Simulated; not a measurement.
# AlAs (F-43m): G0W0 against the exchange fraction of its start

How do the start's gap and the G0W0 gap of AlAs (F-43m) follow the exact-exchange fraction?

Method: G0W0 on a series of starts, plane waves, PAW.

**Experimental background.**

- Gap 3.018 eV: lowest direct gap at Gamma; earlier measurement quoted from literature, technique not stated; 300 K; bulk crystal (pure AlAs, literature value used as model input) (quoted in “Simultaneous Measurement of Mid-Infrared Refractive Indices in Thin-Film Heterostructures: Methodology and Results for GaAs/AlGaAs”, 2023, arxiv:2301.08293).

Report form: the programs' logs are mostly left out.

In doubt: masses and optical values from hybrid runs of this build are listed as unsure, which bears on the screening that GW takes from such a start.

### 1. The structure

It takes space group F-43m (No. 216, cubic). Conventional cell: a = 5.661 Å, b = 5.661 Å, c = 5.661 Å, α = 90.00°, β = 90.00°, γ = 90.00°. Nearest to Al lie 4 As at 2.45 Å. Nearest to As lie 4 Al at 2.45 Å. Farther neighbours are not listed.

The cell and positions come from the Crystallography Open Database and are kept as given unless a step says otherwise.

### 2. Start PBE

Now the one-shot GW correction: screening in the RPA, then the self-energy of the levels asked for. This step takes PAW set soft_1 files.

This step: G0W0 on PBE, plane waves, PAW; PAW set soft_1.

The input, input.yaml:

```yaml
crystal:
  lattice:
    - [0.0, 2.8304, 2.8304]
    - [2.8304, 0.0, 2.8304]
    - [2.8304, 2.8304, 0.0]
  atoms:
    - { symbol: Al, position: [0.0, 0.0, 0.0] }
    - { symbol: As, position: [0.25, 0.25, 0.25] }
kpoints:
  mp_grid: { grid: [6, 6, 6] }
hamiltonian:
  xc: pbe
  pseudopotentials: { kind: paw, paw: { folder: soft_1 } }
scf:
  occupations: { method: fixed }
gw:
  n_empty_bands: 189
  ecut_chi: 150.0
  qp_bands: [v2, c2]
  qp_kpoints: band_edges
  screening: { model: contour_deformation }
```

Run with:

```sh
$ dft run input.yaml --threads 3 --pin off --max-ram 92160MiB --backend cuda --events-out ev --progress --plain --runs-dir out --devices 1 --max-vram 13GiB
```

Run time: 18 s. Hardware: 1 × NVIDIA H100 80GB HBM3 (shared by 6 runs) with 3 threads of AMD EPYC 7R13 (Zen 3), shared host; peak memory 1.2 GiB; 23 s of CPU time.

This step gave:

- bands summed: 198
- RPA ε∞ on this mesh (eigenvalues): 10.13, 10.13, 10.13
- plane waves in the screening matrix: 169
- q-points in the mesh: 216
- G0W0 gap on the mesh: 2.123 eV
- k of the valence top: 0, 0, 0
- k of the conduction bottom: 0, -0.5, -0.5
- starting gap on the mesh: 1.442 eV
- Z at the valence top: 0.7699
- Z at the conduction bottom: 0.7895
- least direct G0W0 gap on the computed points: 3.054 eV

The gap on the mesh goes from 1.44 eV to 2.12 eV, a correction of +0.68 eV. Between the two edge states, bare exchange in place of the xc potential would open the gap by 5.43 eV, and correlation takes back 4.75 eV.

### 3. Start PBE with 15 % exact exchange

The share of exact exchange in the start is moved, to follow start and result together. These starts are built on PBE, whatever the semilocal base run was.

This step: G0W0 on PBE (exact-exchange fraction 0.15), plane waves, PAW; PAW set soft_1.

input.yaml, as its differences from that of step 2:

```diff
@@ -11,3 +11,3 @@
 hamiltonian:
-  xc: pbe
+  xc: { exchange: pbe, correlation: pbe, exx: { coeff: 0.15 } }
   pseudopotentials: { kind: paw, paw: { folder: soft_1 } }
```

Elapsed: 32 s, on 1 × NVIDIA H100 80GB HBM3 (shared by 6 runs) with 3 threads; peak memory 1.4 GiB.

This step gave:

| Quantity | Value |
| --- | --- |
| bands summed | 198 |
| RPA ε∞ on this mesh (eigenvalues) | 7.689, 7.689, 7.689 |
| plane waves in the screening matrix | 169 |
| q-points in the mesh | 216 |
| G0W0 gap on the mesh | 2.411 eV |
| k of the valence top | 0, 0, 0 |
| k of the conduction bottom | 0, -0.5, -0.5 |
| starting gap on the mesh | 2.208 eV |
| Z at the valence top | 0.7932 |
| Z at the conduction bottom | 0.8108 |
| least direct G0W0 gap on the computed points | 3.411 eV |

Against the run with 6×6×6 mesh, 189 empty bands, screening to 150 eV, PAW set soft_1 files on PBE, the gap moves by +0.29 eV, while the start moved by +0.77 eV.

### 4. Start PBE with 20 % exact exchange

This step: G0W0 on PBE (exact-exchange fraction 0.2), plane waves, PAW; PAW set soft_1.

input.yaml, as its differences from that of step 3:

```diff
@@ -11,3 +11,3 @@
 hamiltonian:
-  xc: { exchange: pbe, correlation: pbe, exx: { coeff: 0.15 } }
+  xc: { exchange: pbe, correlation: pbe, exx: { coeff: 0.2 } }
   pseudopotentials: { kind: paw, paw: { folder: soft_1 } }
```

Run time: 26 s. Hardware: 1 × NVIDIA H100 80GB HBM3 (shared by 6 runs) with 3 threads; peak memory 1.3 GiB; 34 s of CPU time.

Numbers from this step:

```yaml
bands_summed: 198
rpa_eps_infinity_on_this_mesh_eigenvalues: 7.124, 7.124, 7.124
plane_waves_in_the_screening_matrix: 169
g0w0_gap_on_the_mesh: 2.503 eV
k_of_the_valence_top: 0, 0, 0
k_of_the_conduction_bottom: 0, -0.5, -0.5
starting_gap_on_the_mesh: 2.470 eV
least_direct_g0w0_gap_on_the_computed_points: 3.527 eV
```

Against the run with 6×6×6 mesh, 189 empty bands, screening to 150 eV, PAW set soft_1 files on PBE with 15 % exact exchange, the gap moves by +0.09 eV, while the start moved by +0.26 eV.

### 5. Start PBE with 35 % exact exchange

This step: G0W0 on PBE (exact-exchange fraction 0.35), plane waves, PAW; PAW set soft_1.

input.yaml, as its differences from that of step 4:

```diff
@@ -11,3 +11,3 @@
 hamiltonian:
-  xc: { exchange: pbe, correlation: pbe, exx: { coeff: 0.2 } }
+  xc: { exchange: pbe, correlation: pbe, exx: { coeff: 0.35 } }
   pseudopotentials: { kind: paw, paw: { folder: soft_1 } }
```

It took 22 s on 1 × NVIDIA H100 80GB HBM3 (shared by 6 runs) with 3 threads; peak memory 1.3 GiB; 31 s of CPU time.

Numbers from this step:

* bands summed: 198
* RPA ε∞ on this mesh (eigenvalues): 5.852, 5.852, 5.852
* plane waves in the screening matrix: 169
* G0W0 gap on the mesh: 2.772 eV
* k of the valence top: 0, 0, 0
* k of the conduction bottom: 0, -0.5, -0.5
* starting gap on the mesh: 3.277 eV
* least direct G0W0 gap on the computed points: 3.862 eV

Against the run with 6×6×6 mesh, 189 empty bands, screening to 150 eV, PAW set soft_1 files on PBE with 20 % exact exchange, the gap moves by +0.27 eV, while the start moved by +0.81 eV.

### 6. Start PBE with 60 % exact exchange

This step: G0W0 on PBE (exact-exchange fraction 0.6), plane waves, PAW; PAW set soft_1.

input.yaml, as its differences from that of step 5:

```diff
@@ -11,3 +11,3 @@
 hamiltonian:
-  xc: { exchange: pbe, correlation: pbe, exx: { coeff: 0.35 } }
+  xc: { exchange: pbe, correlation: pbe, exx: { coeff: 0.6 } }
   pseudopotentials: { kind: paw, paw: { folder: soft_1 } }
```

It took 27 s on 1 × NVIDIA H100 80GB HBM3 (shared by 6 runs) with 3 threads; peak memory 1.3 GiB; 29 s of CPU time.

This step gave:

| Property | Result |
| --- | --- |
| bands summed | 198 |
| RPA ε∞ on this mesh (eigenvalues) | 4.552, 4.552, 4.552 |
| plane waves in the screening matrix | 169 |
| G0W0 gap on the mesh | 3.189 eV |
| k of the valence top | 0, 0, 0 |
| k of the conduction bottom | 0, -0.5, -0.5 |
| starting gap on the mesh | 4.674 eV |
| least direct G0W0 gap on the computed points | 4.391 eV |

Against the run with 6×6×6 mesh, 189 empty bands, screening to 150 eV, PAW set soft_1 files on PBE with 35 % exact exchange, the gap moves by +0.42 eV, while the start moved by +1.40 eV.

### 7. Start PBE with 75 % exact exchange

This step: G0W0 on PBE (exact-exchange fraction 0.75), plane waves, PAW; PAW set soft_1.

input.yaml, as its differences from that of step 6:

```diff
@@ -11,3 +11,3 @@
 hamiltonian:
-  xc: { exchange: pbe, correlation: pbe, exx: { coeff: 0.6 } }
+  xc: { exchange: pbe, correlation: pbe, exx: { coeff: 0.75 } }
   pseudopotentials: { kind: paw, paw: { folder: soft_1 } }
```

Elapsed: 27 s, on 1 × NVIDIA H100 80GB HBM3 (shared by 6 runs) with 3 threads; peak memory 1.4 GiB.

This step gave:

```
bands summed                                 : 198
RPA ε∞ on this mesh (eigenvalues)            : 4.041, 4.041, 4.041
plane waves in the screening matrix          : 169
G0W0 gap on the mesh                         : 3.423 eV
k of the valence top                         : 0, 0, 0
k of the conduction bottom                   : 0, -0.5, -0.5
starting gap on the mesh                     : 5.540 eV
least direct G0W0 gap on the computed points : 4.691 eV
```

Against the run with 6×6×6 mesh, 189 empty bands, screening to 150 eV, PAW set soft_1 files on PBE with 60 % exact exchange, the gap moves by +0.23 eV, while the start moved by +0.87 eV.

### 8. Start Hartree-Fock

This step: G0W0 on Hartree-Fock, plane waves, PAW; PAW set soft_1.

input.yaml, as its differences from that of step 7:

```diff
@@ -11,3 +11,3 @@
 hamiltonian:
-  xc: { exchange: pbe, correlation: pbe, exx: { coeff: 0.75 } }
+  xc: hf
   pseudopotentials: { kind: paw, paw: { folder: soft_1 } }
```

It took 32 s on 1 × NVIDIA H100 80GB HBM3 (shared by 6 runs) with 3 threads; peak memory 1.4 GiB.

Numbers from this step:

```
bands summed                                 : 198
RPA ε∞ on this mesh (eigenvalues)            : 3.323, 3.323, 3.323
plane waves in the screening matrix          : 169
G0W0 gap on the mesh                         : 3.830 eV
k of the valence top                         : 0, 0, 0
k of the conduction bottom                   : 0, -0.5, -0.5
starting gap on the mesh                     : 7.383 eV
least direct G0W0 gap on the computed points : 5.203 eV
```

Against the run with 6×6×6 mesh, 189 empty bands, screening to 150 eV, PAW set soft_1 files on PBE with 75 % exact exchange, the gap moves by +0.41 eV, while the start moved by +1.84 eV.

### 9. The series

All with 6×6×6 mesh, 189 empty bands, screening to 150 eV, PAW set soft_1 files. The hybrids mix exact exchange into PBE; the row at zero is PBE, and that at one is Hartree-Fock, without correlation. Times are wall times on 1 × NVIDIA H100 80GB HBM3 (shared by 6 runs) with 3 threads of AMD EPYC 7R13 (Zen 3), shared host, good to a factor of about two.

```tsv
exact-exchange fraction	starting gap (eV)	G0W0 gap (eV)	shift (eV)	mean RPA ε∞	time
0	1.44	2.12	+0.68	10.13	18 s
0.15	2.21	2.41	+0.20	7.69	32 s
0.2	2.47	2.50	+0.03	7.12	26 s
0.35	3.28	2.77	−0.50	5.85	22 s
0.6	4.67	3.19	−1.49	4.55	27 s
0.75	5.54	3.42	−2.12	4.04	27 s
1	7.38	3.83	−3.55	3.32	32 s
```

How the two edges are built up, in eV (the quasiparticle level is the starting level plus Σx plus Σc less Vxc):

```tsv
run	edge	start	Σx	Σc	Vxc	Z	QP
PBE	valence top	6.12	-15.76	1.11	-13.94	0.77	5.41
PBE	conduction bottom	7.56	-5.52	-3.63	-9.13	0.79	7.53
Hartree-Fock	valence top	4.04	-15.99	0.82	-15.96	0.88	4.82
Hartree-Fock	conduction bottom	11.42	-4.86	-2.79	-4.88	0.89	8.65
```

For a hybrid start, Vxc holds its share of exact exchange.

### 10. Summary of results

| Property | Result |
| --- | --- |
| PBE | start 1.44 eV, G0W0 2.12 eV |
| PBE with 15 % exact exchange | start 2.21 eV, G0W0 2.41 eV |
| PBE with 20 % exact exchange | start 2.47 eV, G0W0 2.50 eV |
| PBE with 35 % exact exchange | start 3.28 eV, G0W0 2.77 eV |
| PBE with 60 % exact exchange | start 4.67 eV, G0W0 3.19 eV |
| PBE with 75 % exact exchange | start 5.54 eV, G0W0 3.42 eV |
| Hartree-Fock | start 7.38 eV, G0W0 3.83 eV |
| known limits | not at the basis limit; no spin-orbit coupling |

In words: From 0 to 1 the starting gap changes by +5.94 eV and the G0W0 gap by +1.71 eV, while the mean ε∞ goes from 10.13 to 3.32. The correction changes sign near 0.21, where start and G0W0 agree at about 2.52 eV; one over ε∞ there is 0.14. Against experiment, by G0W0@PBE: the direct gap of 3.05 eV lies +0.04 eV from the measured 3.018 eV (direct, 300 K, quoted 2023). An exciton line or allowed optical edge lies below the quasiparticle gap by the binding energy; a forbidden edge can push the onset above it. The fundamental gap at the top of the series is 3.83 eV. These are gaps on a coarse mesh. The calculation has static nuclei and no excitons; a measured gap holds zero-point and thermal motion, which mostly lowers it. Bands and cutoff are finite, so the gap is not at the basis limit. The miss can reach some tenths of an eV and take either sign; the mesh is an error of its own. The program warns that the mesh is coarse for exact exchange, which bears on the hybrid start's gap. The many-body steps are scalar-relativistic: spin-orbit coupling is not in them.

[Paths, hosts, dates, memory and timing lines, banners, echoed tables and standing remarks are left out of the program output.]

[Logs are printed without paths, hosts, clocks, repeated set-up lines and the standing remarks that a program may print on its own settings, such as how far it seeks lower states.]

[Runs of the session that timed out or met a known fault of the program may be left out.]

[Cells called generated may have been cut or substituted from an entry of the Crystallography Open Database or the Materials Project.]

[Hosts, paths, dates, database ids (printed as entryN), source tags and the programs' standing remarks are cut or masked in the printed files.]
